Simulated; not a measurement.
## Charge state −1 of Be_Ga in GaN (F-43m)

Wanted: the geometry of Be_Ga at charge −1 in GaN (F-43m), and the states that it brings. We take a cell of 54 host atoms with 1 Ga taken out and 1 Be put in.

Calculated with an electronic-structure code; plane-wave PAW DFT, r2SCAN; relaxation and single points of a defect supercell at fixed charge in a uniform background.

## (1) The starting structure

The cell holds 54 atoms: 26 Ga, 27 N and 1 Be. Cell: a = 9.542 Å, b = 9.542 Å, c = 9.542 Å, α = 60.0°, β = 60.0°, γ = 60.0°. It derives from GaN (space group F-43m). Nearest the centre at fractional (0.333, 0.667, 0.667): Be35 at 0.00 Å, N30 at 1.95 Å, N18 at 1.95 Å, N34 at 1.95 Å, N36 at 1.95 Å, Ga33 at 3.18 Å, Ga17 at 3.18 Å, Ga29 at 3.18 Å. The cell carries charge −1.

Structure file:

```xyz
54
Lattice="0.0000 6.7473 6.7473 6.7473 0.0000 6.7473 6.7473 6.7473 0.0000" Properties=species:S:1:pos:R:3 pbc="T T T"
Ga    0.0000    0.0000    0.0000
N     1.1245    1.1245    1.1245
Ga    2.2491    2.2491    0.0000
N     3.3736    3.3736    1.1245
Ga    4.4982    4.4982    0.0000
N     5.6227    5.6227    1.1245
Ga    2.2491    0.0000    2.2491
N     3.3736    1.1245    3.3736
Ga    4.4982    2.2491    2.2491
N     5.6227    3.3736    3.3736
Ga    6.7473    4.4982    2.2491
N     7.8718    5.6227    3.3736
Ga    4.4982    0.0000    4.4982
N     5.6227    1.1245    5.6227
Ga    6.7473    2.2491    4.4982
N     7.8718    3.3736    5.6227
Ga    8.9964    4.4982    4.4982
N    10.1209    5.6227    5.6227
Ga    0.0000    2.2491    2.2491
N     1.1245    3.3736    3.3736
Ga    2.2491    4.4982    2.2491
N     3.3736    5.6227    3.3736
Ga    4.4982    6.7473    2.2491
N     5.6227    7.8718    3.3736
Ga    2.2491    2.2491    4.4982
N     3.3736    3.3736    5.6227
Ga    4.4982    4.4982    4.4982
N     5.6227    5.6227    5.6227
Ga    6.7473    6.7473    4.4982
N     7.8718    7.8718    5.6227
Ga    4.4982    2.2491    6.7473
N     5.6227    3.3736    7.8718
Ga    6.7473    4.4982    6.7473
N     7.8718    5.6227    7.8718
Be    8.9964    6.7473    6.7473
N    10.1209    7.8718    7.8718
Ga    0.0000    4.4982    4.4982
N     1.1245    5.6227    5.6227
Ga    2.2491    6.7473    4.4982
N     3.3736    7.8718    5.6227
Ga    4.4982    8.9964    4.4982
N     5.6227   10.1209    5.6227
Ga    2.2491    4.4982    6.7473
N     3.3736    5.6227    7.8718
Ga    4.4982    6.7473    6.7473
N     5.6227    7.8718    7.8718
Ga    6.7473    8.9964    6.7473
N     7.8718   10.1209    7.8718
Ga    4.4982    4.4982    8.9964
N     5.6227    5.6227   10.1209
Ga    6.7473    6.7473    8.9964
N     7.8718    7.8718   10.1209
Ga    8.9964    8.9964    8.9964
N    10.1209   10.1209   10.1209
```

The host's dielectric constants go in as inputs: 6.00 for the electrons alone, 10.56 with the ions, computed on the host (DFPT, PBEsol, on the r2SCAN cell), and a cell off the functional's own equilibrium shifts the ionic part.

The cell's shortest repeat is 9.5 Å.

## (2) Relaxation, r2SCAN

Random displacements of about 0.05 Å break the site symmetry at the start, so that the relaxation can reach a distorted minimum if there is one. Forces are taken on a 2×2×2 shifted mesh. The cell holds 1 electron more than the neutral one, with a uniform background that keeps it neutral on the whole.

Contents of qm1.relax/input.yaml:

```yaml
crystal:
  lattice:
    - [0.0, 6.74729083, 6.74729083]
    - [6.74729083, 0.0, 6.74729083]
    - [6.74729083, 6.74729083, 0.0]
  atoms:
    - { symbol: Ga, position: [0.0, 0.0, 0.0] }
    - { symbol: "N", position: [0.08333333, 0.08333333, 0.08333333] }
    - { symbol: Ga, position: [0.0, 0.0, 0.33333333] }
    - { symbol: "N", position: [0.08333333, 0.08333333, 0.41666667] }
    - { symbol: Ga, position: [0.0, 0.0, 0.66666667] }
    - { symbol: "N", position: [0.08333333, 0.08333333, 0.75] }
    - { symbol: Ga, position: [0.0, 0.33333333, 0.0] }
    - { symbol: "N", position: [0.08333333, 0.41666667, 0.08333333] }
    - { symbol: Ga, position: [0.0, 0.33333333, 0.33333333] }
    - { symbol: "N", position: [0.08333333, 0.41666667, 0.41666667] }
    - { symbol: Ga, position: [0.0, 0.33333333, 0.66666667] }
    - { symbol: "N", position: [0.08333333, 0.41666667, 0.75] }
    - { symbol: Ga, position: [0.0, 0.66666667, 0.0] }
    - { symbol: "N", position: [0.08333333, 0.75, 0.08333333] }
    - { symbol: Ga, position: [0.0, 0.66666667, 0.33333333] }
    - { symbol: "N", position: [0.08333333, 0.75, 0.41666667] }
    - { symbol: Ga, position: [0.0, 0.66666667, 0.66666667] }
    - { symbol: "N", position: [0.08333333, 0.75, 0.75] }
    - { symbol: Ga, position: [0.33333333, 0.0, 0.0] }
    - { symbol: "N", position: [0.41666667, 0.08333333, 0.08333333] }
    - { symbol: Ga, position: [0.33333333, 0.0, 0.33333333] }
    - { symbol: "N", position: [0.41666667, 0.08333333, 0.41666667] }
    - { symbol: Ga, position: [0.33333333, 0.0, 0.66666667] }
    - { symbol: "N", position: [0.41666667, 0.08333333, 0.75] }
    - { symbol: Ga, position: [0.33333333, 0.33333333, 0.0] }
    - { symbol: "N", position: [0.41666667, 0.41666667, 0.08333333] }
    - { symbol: Ga, position: [0.33333333, 0.33333333, 0.33333333] }
    - { symbol: "N", position: [0.41666667, 0.41666667, 0.41666667] }
    - { symbol: Ga, position: [0.33333333, 0.33333333, 0.66666667] }
    - { symbol: "N", position: [0.41666667, 0.41666667, 0.75] }
    - { symbol: Ga, position: [0.33333333, 0.66666667, 0.0] }
    - { symbol: "N", position: [0.41666667, 0.75, 0.08333333] }
    - { symbol: Ga, position: [0.33333333, 0.66666667, 0.33333333] }
    - { symbol: "N", position: [0.41666667, 0.75, 0.41666667] }
    - { symbol: Be, position: [0.33333333, 0.66666667, 0.66666667] }
    - { symbol: "N", position: [0.41666667, 0.75, 0.75] }
    - { symbol: Ga, position: [0.66666667, 0.0, 0.0] }
    - { symbol: "N", position: [0.75, 0.08333333, 0.08333333] }
    - { symbol: Ga, position: [0.66666667, 0.0, 0.33333333] }
    - { symbol: "N", position: [0.75, 0.08333333, 0.41666667] }
    - { symbol: Ga, position: [0.66666667, 0.0, 0.66666667] }
    - { symbol: "N", position: [0.75, 0.08333333, 0.75] }
    - { symbol: Ga, position: [0.66666667, 0.33333333, 0.0] }
    - { symbol: "N", position: [0.75, 0.41666667, 0.08333333] }
    - { symbol: Ga, position: [0.66666667, 0.33333333, 0.33333333] }
    - { symbol: "N", position: [0.75, 0.41666667, 0.41666667] }
    - { symbol: Ga, position: [0.66666667, 0.33333333, 0.66666667] }
    - { symbol: "N", position: [0.75, 0.41666667, 0.75] }
    - { symbol: Ga, position: [0.66666667, 0.66666667, 0.0] }
    - { symbol: "N", position: [0.75, 0.75, 0.08333333] }
    - { symbol: Ga, position: [0.66666667, 0.66666667, 0.33333333] }
    - { symbol: "N", position: [0.75, 0.75, 0.41666667] }
    - { symbol: Ga, position: [0.66666667, 0.66666667, 0.66666667] }
    - { symbol: "N", position: [0.75, 0.75, 0.75] }
  host:
    repeats: [3, 3, 3]
    atoms:
      - { symbol: Ga, position: [0.0, 0.0, 0.0] }
      - { symbol: "N", position: [0.25, 0.25, 0.25] }
total_charge: -1
basis:
  ecutwfc: 500
  xc_grid: 2
hamiltonian:
  xc: r2scan
  pseudopotentials: { kind: paw, paw: { folder: soft_1 } }
kpoints:
  mp_grid: { grid: [2, 2, 2], shift: [0.5, 0.5, 0.5] }
scf:
  occupations: { method: fixed }
  max_iter: 100
output:
  forces: true
  charged_corrections:
    epsilon: 6.0
    static_epsilon: 10.56
    defect_position: [0.333333, 0.666667, 0.666667]
relax:
  f_tol: 0.02
  max_steps: 80
  random_displacement: { amplitude: 0.05, seed: 3726 }
checkpoint:
  write: "../qm1.relax.run"
  compress: false
  write_wavefunctions: true
  write_every: 100000
```

The run is started by

```bash
$ dft run input.yaml --threads 4 --pin off --max-ram 15073MiB --backend cpu --events-out ev --progress --plain --runs-dir out
```

Numbers of over 12 decimals in the logs are rounded to 6 here.

The program printed:

```text
[... repeated set-up lines and file paths are left out, and long positions are rounded to six places ...]
Engine: dft, aarch64-unknown-linux-gnu
Pseudopotentials: kind: paw
Pseudopotential: Ga, paw, valence charge 13, recommended cutoff 500 eV (meta_gga), soft_1/Ga.paw
Pseudopotential: N, paw, valence charge 5, recommended cutoff 500 eV (meta_gga), soft_1/N.paw
Pseudopotential: Be, paw, valence charge 2, recommended cutoff 500 eV (meta_gga), soft_1/Be.paw
Functional definition: r2SCAN
  parameter k0 = 0.174
  parameter k1 = 0.065
  parameter a1 = 4.9479
  exchange = r2scan_x(k0 = k0, k1 = k1, a1 = a1)
  correlation = r2scan_c
Crystal: 54 atoms, lattice volume = 614.353 Å³
Basis set: ecut = 500 eV, 15593 PW (Γ), exchange–correlation on 144×144×144 points (8 copies of the dense FFT grid, shifted against one another)
Bands: 292, of which v1, the nominal top of the filled ones, is band 238 counted from 1 (237 counted from 0)
Symmetry: 1 space group operations
k-points: 4 of 8 (time reversal used)
Non-local potential: Ga, projectors of the file, l = 0: 2, l = 1: 2, l = 2: 3, l = 3: 1
Non-local potential: N, projectors of the file, l = 0: 2, l = 1: 2, l = 2: 1
Non-local potential: Be, projectors of the file, l = 0: 2, l = 1: 2, l = 2: 1
PAW form: soft (Blöchl's): semilocal exchange-correlation on the pseudo side does not see the compensation charge
PAW frozen core: Ga, regenerated for the run's functional (the file was generated under x = pbe(κ = 0.804, μ = 0.219515), c = pbe(β = 0.066725))
PAW frozen core: N, regenerated for the run's functional (the file was generated under x = pbe(κ = 0.804, μ = 0.219515), c = pbe(β = 0.066725))
PAW frozen core: Be, regenerated for the run's functional (the file was generated under x = pbe(κ = 0.804, μ = 0.219515), c = pbe(β = 0.066725))
PAW one-centre angular grid: Ga, 590 points (default); XC on 160 Gauss nodes
PAW one-centre angular grid: N, 302 points (default); XC on 160 Gauss nodes
PAW one-centre angular grid: Be, 302 points (default); XC on 224 Gauss nodes
Initial density: superposition of atomic densities (chi_scale 0.1, normalization cell, long waves kept (reshape's long-wave potential 0.13 eV rms))
Initial wavefunctions: pseudopotential atomic-orbital guess
Functional: x = r2scan, c = r2scan; τ floored in thin density (d = 2e-4 eV/Å³)
SCF iter   1: F=—  HF=-109063.886568 eV  |F-HF|=—  |Δ(HF+E_count)|=         —  Δρ=1.10e-1  dr2=6.31e1  dr2_τ=7.73e0  ethr=3.10e-3  ⟨swp⟩=4.0  Hψ=3096  notcnv=0  defer=199
preconditioner: auto → Resta (q_TF=auto, 2.615 Å⁻¹)  ε∞=4.4  [insulator: Δε(μ)=3.205 eV  Ē_g=17.654 eV  n_scr=168 (ndim 8)  ℏωp=32.7 eV  f_vac=0.000  ε∞_Penn≈4.4]
SCF iter   2: F=—  HF=-109051.631684 eV  |F-HF|=—  |Δ(HF+E_count)|=    1.23e1  Δρ=4.95e-2  dr2=8.46e0  dr2_τ=9.84e-1  ethr=3.10e-3  ⟨swp⟩=3.0  Hψ=2252  notcnv=0  defer=202
SCF iter   3: F=—  HF=-109052.994929 eV  |F-HF|=—  |Δ(HF+E_count)|=    1.36e0  Δρ=1.76e-2  dr2=1.41e0  dr2_τ=9.64e-2  ethr=1.78e-3  ⟨swp⟩=2.0  Hψ=987  notcnv=0  defer=202
SCF iter   4: F=—  HF=-109052.978713 eV  |F-HF|=—  |Δ(HF+E_count)|=   1.62e-2  Δρ=3.02e-3  dr2=4.71e-2  dr2_τ=3.25e-3  ethr=2.96e-4  ⟨swp⟩=2.0  Hψ=1274  notcnv=0  defer=206
SCF iter   5: F=—  HF=-109053.002892 eV  |F-HF|=—  |Δ(HF+E_count)|=   2.42e-2  Δρ=2.42e-3  dr2=1.88e-2  dr2_τ=7.11e-4  ethr=9.90e-6  ⟨swp⟩=2.0  Hψ=1929  notcnv=0  defer=208
SCF iter   6: F=—  HF=-109052.992818 eV  |F-HF|=—  |Δ(HF+E_count)|=   1.01e-2  Δρ=3.12e-4  dr2=6.82e-4  dr2_τ=3.30e-5  ethr=3.95e-6  ⟨swp⟩=2.0  Hψ=1933  notcnv=0  defer=208
SCF iter   7: F=—  HF=-109052.992917 eV  |F-HF|=—  |Δ(HF+E_count)|=   9.89e-5  Δρ=1.35e-4  dr2=1.08e-4  dr2_τ=1.69e-5  ethr=1.43e-7  ⟨swp⟩=2.0  Hψ=2079  notcnv=0  defer=201
SCF iter   8: F=—  HF=-109052.992921 eV  |F-HF|=—  |Δ(HF+E_count)|=   3.92e-6  Δρ=4.76e-5  dr2=1.21e-5  dr2_τ=1.03e-6  ethr=2.26e-8  ⟨swp⟩=2.0  Hψ=1913  notcnv=0  defer=201
SCF iter   9: F=-109052.992926 eV  HF=-109052.992926 eV  |F-HF|=6.57e-7  |Δ(HF+E_count)|=   5.19e-6  Δρ=1.72e-5  dr2=1.82e-6  dr2_τ=1.30e-7  ethr=2.10e-9  ⟨swp⟩=3.8  Hψ=3105  notcnv=0
SCF 1 converged in 9 iterations: F = -109052.992926 eV  dr2 = 1.82e-6
  greatest PAW one-centre occupation: 0.994 electrons in one spin orbital (limit 2), on the Ga atom at site 16 (counted from 0), in its partial waves of l = 2
relax step   1: F+E_penalty+E_count = -109052.99292552 eV  Δ(F+E_penalty+E_count) = +0.000e0 eV  max|allowed force component| = 1.958e0 eV/Å  Δτ_max = 0.0000 Å  (9 SCF iters, dr2 threshold 1.00e-5 eV, accepted)
[... the SCF cycles and remarks between the steps are left out from here to the last step ...]
relax step   2: F+E_penalty+E_count = -109054.40613968 eV  Δ(F+E_penalty+E_count) = -1.413e0 eV  max|allowed force component| = 9.545e-1 eV/Å  Δτ_max = 0.1204 Å  (6 SCF iters, dr2 threshold 1.00e-4 eV, accepted)
relax step   3: F+E_penalty+E_count = -109054.80941223 eV  Δ(F+E_penalty+E_count) = -4.033e-1 eV  max|allowed force component| = 7.323e-2 eV/Å  Δτ_max = 0.0440 Å  (6 SCF iters, dr2 threshold 5.69e-5 eV, accepted)
SCF iter   1: F=—  HF=-109054.810445 eV  |F-HF|=—  |Δ(HF+E_count)|=         —  Δρ=7.39e-4  dr2=1.35e-3  dr2_τ=3.19e-3  ethr=3.54e-6  ⟨swp⟩=4.8  Hψ=2709  notcnv=0  defer=208
SCF iter   2: F=—  HF=-109054.811667 eV  |F-HF|=—  |Δ(HF+E_count)|=   1.22e-3  Δρ=3.83e-4  dr2=3.27e-4  dr2_τ=5.26e-6  ethr=2.83e-7  ⟨swp⟩=2.0  Hψ=2232  notcnv=0  defer=208
SCF iter   3: F=—  HF=-109054.811667 eV  |F-HF|=—  |Δ(HF+E_count)|=   2.92e-7  Δρ=6.39e-5  dr2=2.57e-5  dr2_τ=3.10e-6  ethr=6.87e-8  ⟨swp⟩=2.0  Hψ=1835  notcnv=0  defer=193
SCF iter   4: F=—  HF=-109054.811619 eV  |F-HF|=—  |Δ(HF+E_count)|=   4.81e-5  Δρ=2.68e-5  dr2=3.89e-6  dr2_τ=5.89e-7  ethr=5.41e-9  ⟨swp⟩=2.0  Hψ=1924  notcnv=0  defer=193
SCF iter   5: F=—  HF=-109054.811619 eV  |F-HF|=—  |Δ(HF+E_count)|=   4.76e-8  Δρ=1.11e-5  dr2=8.52e-7  dr2_τ=1.76e-8  ethr=8.17e-10  ⟨swp⟩=2.0  Hψ=1880  notcnv=0  defer=193
SCF iter   6: F=—  HF=-109054.811619 eV  |F-HF|=—  |Δ(HF+E_count)|=   9.09e-8  Δρ=4.30e-6  dr2=1.19e-7  dr2_τ=7.11e-9  ethr=1.79e-10  ⟨swp⟩=2.0  Hψ=1927  notcnv=0  defer=193
SCF iter   7: F=-109054.811619 eV  HF=-109054.811619 eV  |F-HF|=2.26e-9  |Δ(HF+E_count)|=   3.02e-8  Δρ=1.90e-6  dr2=2.04e-8  dr2_τ=8.91e-10  ethr=2.10e-11  ⟨swp⟩=4.0  Hψ=3508  notcnv=0
SCF 4 converged in 7 iterations: F = -109054.811619 eV  dr2 = 2.04e-8
relax step   4: F+E_penalty+E_count = -109054.81161892 eV  Δ(F+E_penalty+E_count) = -2.207e-3 eV  max|allowed force component| = 7.303e-3 eV/Å  Δτ_max = 0.0050 Å  (7 SCF iters, accepted)
NSCF: frozen V_eff on 4 k-points
the band table was solved once a step of the walk had ended and its energy, with any forces and stress, was formed, with the checks that follow a solve (4538 applications of the Hamiltonian). They found nothing against the state; [...]
iter 1 solved again at ethr=4.29e-12 eV; its pass at ethr=3.10e-3 eV (dr2=2.04e-8 eV) is discarded
SCF iter   1: F=—  HF=-109054.811619 eV  |F-HF|=—  |Δ(HF+E_count)|=         —  Δρ=1.90e-6  dr2=2.04e-8  dr2_τ=8.91e-10  ethr=4.29e-12  ⟨swp⟩=1.2  Hψ=3468  notcnv=0
SCF iter   2: F=-109054.811619 eV  HF=-109054.811619 eV  |F-HF|=2.10e-9  |Δ(HF+E_count)|=   4.41e-9  Δρ=1.12e-6  dr2=6.87e-9  dr2_τ=2.06e-10  ethr=4.29e-12  ⟨swp⟩=2.0  Hψ=2136  notcnv=0
SCF 5 converged in 2 iterations: F = -109054.811619 eV  dr2 = 6.87e-9
NSCF: frozen V_eff on 4 k-points
the band table was solved once a step of the walk had ended and its energy, with any forces and stress, was formed, with the checks that follow a solve (3532 applications of the Hamiltonian). They found nothing against the state; [...]
SCF converged after 2 iterations
Free energy (F): -109054.811619 eV
Harris-Foulkes:  -109054.811619 eV  (|F-HF|=2.10e-9)
Internal energy: -109054.811619 eV  (E = F + TS)
E sigma→0 (E₀):  -109054.811619 eV
Fermi energy:    9.176633 eV
--- Per-component energies (eV) ---
  E_band       = -485.050577
  E_kinetic    = 6405.004065
  E_local      = -37735.183593  (includes V_loc(G=0)·N_el)
  E_nonlocal   = -1342.034355
  E_hartree    = 23755.887668
  E_xc         = -3097.370386
  E_vxc        = -3756.352602  (∫ρ·V_xc dr)
  E_paw        = -55864.757083  (= ΣΔE_a)
  E_vpaw       = -11773.558371  (= ΣTr[D̂ρ^β])
  E_aug_tail   = 0.000422  (compensation charges beyond the density's cutoff)
  E_vtau       = 205.298809  (kinetic-family band-sum trace: ∫τ·v_τ [+ j·A + Jᵃ·Aᵃ] dr)
  E_ewald      = -41158.568381
  E_core_change = -17.789976  (= ΣΔE_core)
  E_smearing   = -0.000000  (= −TS)
  E_closure    = -0.000000  (closes the sum)
  E_deformation_potential = -17.819670  (in the stress; not in F)
  Σ components = -109054.811619   (vs F -109054.811619, Δ=0.00e0)
--- Forces (eV/Å), atoms counted from 1 ---
  atom   1  Ga    -0.00034991     0.00033890     0.00036074
  atom   2  N      0.00105208    -0.00032171    -0.00040256
  [... 14 atoms left out ...]
  atom  17  Ga    -0.00012510    -0.00086921    -0.00064522
  atom  18  N      0.00625641    -0.00192639    -0.00201547
  [... 6 atoms left out ...]
  atom  25  Ga    -0.00089818    -0.00066900     0.00058357
  [... 3 atoms left out ...]
  atom  29  Ga    -0.00056047     0.00017763    -0.00129161
  atom  30  N     -0.00222808     0.00662951    -0.00196108
  [... 2 atoms left out ...]
  atom  33  Ga    -0.00059800    -0.00023738     0.00054783
  atom  34  N     -0.00263395    -0.00312965     0.00726339
  atom  35  Be    -0.00305640    -0.00251098    -0.00286096
  atom  36  N      0.00185823     0.00147784     0.00204543
  [... 10 atoms left out ...]
  atom  47  Ga     0.00013724    -0.00040551    -0.00071526
  [... 7 atoms left out ...]
  max |Σ_I F_I| component: 2.27e-3 eV/Å
--- Charged-cell corrections in eV (Makov–Payne, q = -1.000 e, ε = 10.560) ---
  F (periodic)     = -109054.811619  (uncorrected; the corrections below are reported, never added to it)
  E_corr1          = +0.231646  (monopole, q²α_M/2εL)
  F Makov-Payne    = -109054.579973  (F + E_corr1; no measured alignment; for a localised charge, not one spread in a band: unchecked)
  no potential alignment in this run, which stands beside a crystal: run the host's input off dft write-host-input, and read the two finished runs by dft place-levels (neither reads a slab, a wire or a sheet, whose cell leaves a vacuum)
--- Band table (eV) ---
  k-point 0: bands = ["-7.4555", "-6.9895", "-6.8163", "-6.8129", [... 284 left out ...] "18.5874", "18.7451", "19.3969", "19.8290"]
  k-point 1: bands = ["-7.2797", "-7.1098", "-6.9752", "-6.8758", [... 284 left out ...] "18.2859", "18.8360", "19.0101", "19.1342"]
  [... further k-points left out ...]
--- Relaxed structure (4 steps of the walk, 4 accepted, 0 SCFs on fresh bases) ---
  F+E_penalty+E_count = -109054.81161892 eV   max|allowed force component| = 7.303e-3 eV/Å
  atoms:
    - { symbol: Ga, position: [0.001042, -0.000387, -0.000816] }
    - { symbol: N, position: [0.083881, 0.083366, 0.082942] }
    [... 14 atoms left out ...]
    - { symbol: Ga, position: [0.004779, 0.667532, 0.667107] }
    - { symbol: N, position: [0.098161, 0.745298, 0.744859] }
    [... 6 atoms left out ...]
    - { symbol: Ga, position: [0.334846, 0.337440, -0.006244] }
    [... 3 atoms left out ...]
    - { symbol: Ga, position: [0.334876, 0.337435, 0.667103] }
    - { symbol: N, position: [0.412622, 0.430827, 0.744864] }
    [... 2 atoms left out ...]
    - { symbol: Ga, position: [0.334866, 0.667533, 0.337012] }
    - { symbol: N, position: [0.412624, 0.745290, 0.430406] }
    - { symbol: Be, position: [0.334023, 0.666676, 0.666223] }
    - { symbol: N, position: [0.412621, 0.745276, 0.744858] }
    [... 10 atoms left out ...]
    - { symbol: Ga, position: [0.661509, 0.337438, 0.667097] }
    [... 7 atoms left out ...]
```

The job ended after 3.4 min (4 threads of Arm Neoverse V2, shared host; peak memory 5.1 GiB; 13 min of CPU time).

The steps of the relaxation:

```
step  energy less that of the first step (eV)  largest force component (eV/Å)
   1                                   0.0000                          1.9580
   2                                  -1.4132                          0.9545
   3                                  -1.8165                          0.0732
   4                                  -1.8187                          0.0073
```

The atoms that moved most (Å, from the sites as typed, ahead of the random displacement, the mean shift of all atoms taken out):

```csv
atom,dx,dy,dz,length
N34,0.064,0.064,-0.064,0.110
N18,-0.064,0.064,0.064,0.110
N30,0.064,-0.064,0.064,0.110
N36,-0.064,-0.064,-0.064,0.110
Ga17,0.012,0.034,0.034,0.049
Ga29,0.033,0.012,0.034,0.049
Ga33,0.034,0.034,0.012,0.049
Ga23,-0.034,0.012,-0.034,0.049
```

The largest force component ends at 0.0073 eV/Å, within the tolerance of 0.02 eV/Å. The energy fell by 1.82 eV, counted from the randomly displaced start.

Neighbours of Be35 at the end:

```csv
atom,distance (Å)
N34,1.837
N36,1.837
N30,1.838
N18,1.838
Ga51,3.133
Ga53,3.133
Ga23,3.133
Ga33,3.133
Ga21,3.133
Ga47,3.133
Ga31,3.133
Ga17,3.133
Ga29,3.133
Ga5,3.134
Ga25,3.134
Ga13,3.134
```

(Part 1 of 2 ends here.)

[Logs are printed without paths, hosts, clocks, repeated set-up lines and the standing remarks that a program may print on its own settings, such as how far it seeks lower states.]

[Hosts, paths, dates, database ids (printed as entryN), source tags and the programs' standing remarks are cut or masked in the printed files.]

[A defect's name tells the site on which it was built; relaxed atoms can leave that site.]

[For some hosts the program warned that the k-mesh of the response run may be too coarse for force constants and the static dielectric constant; such warnings are not shown here.]
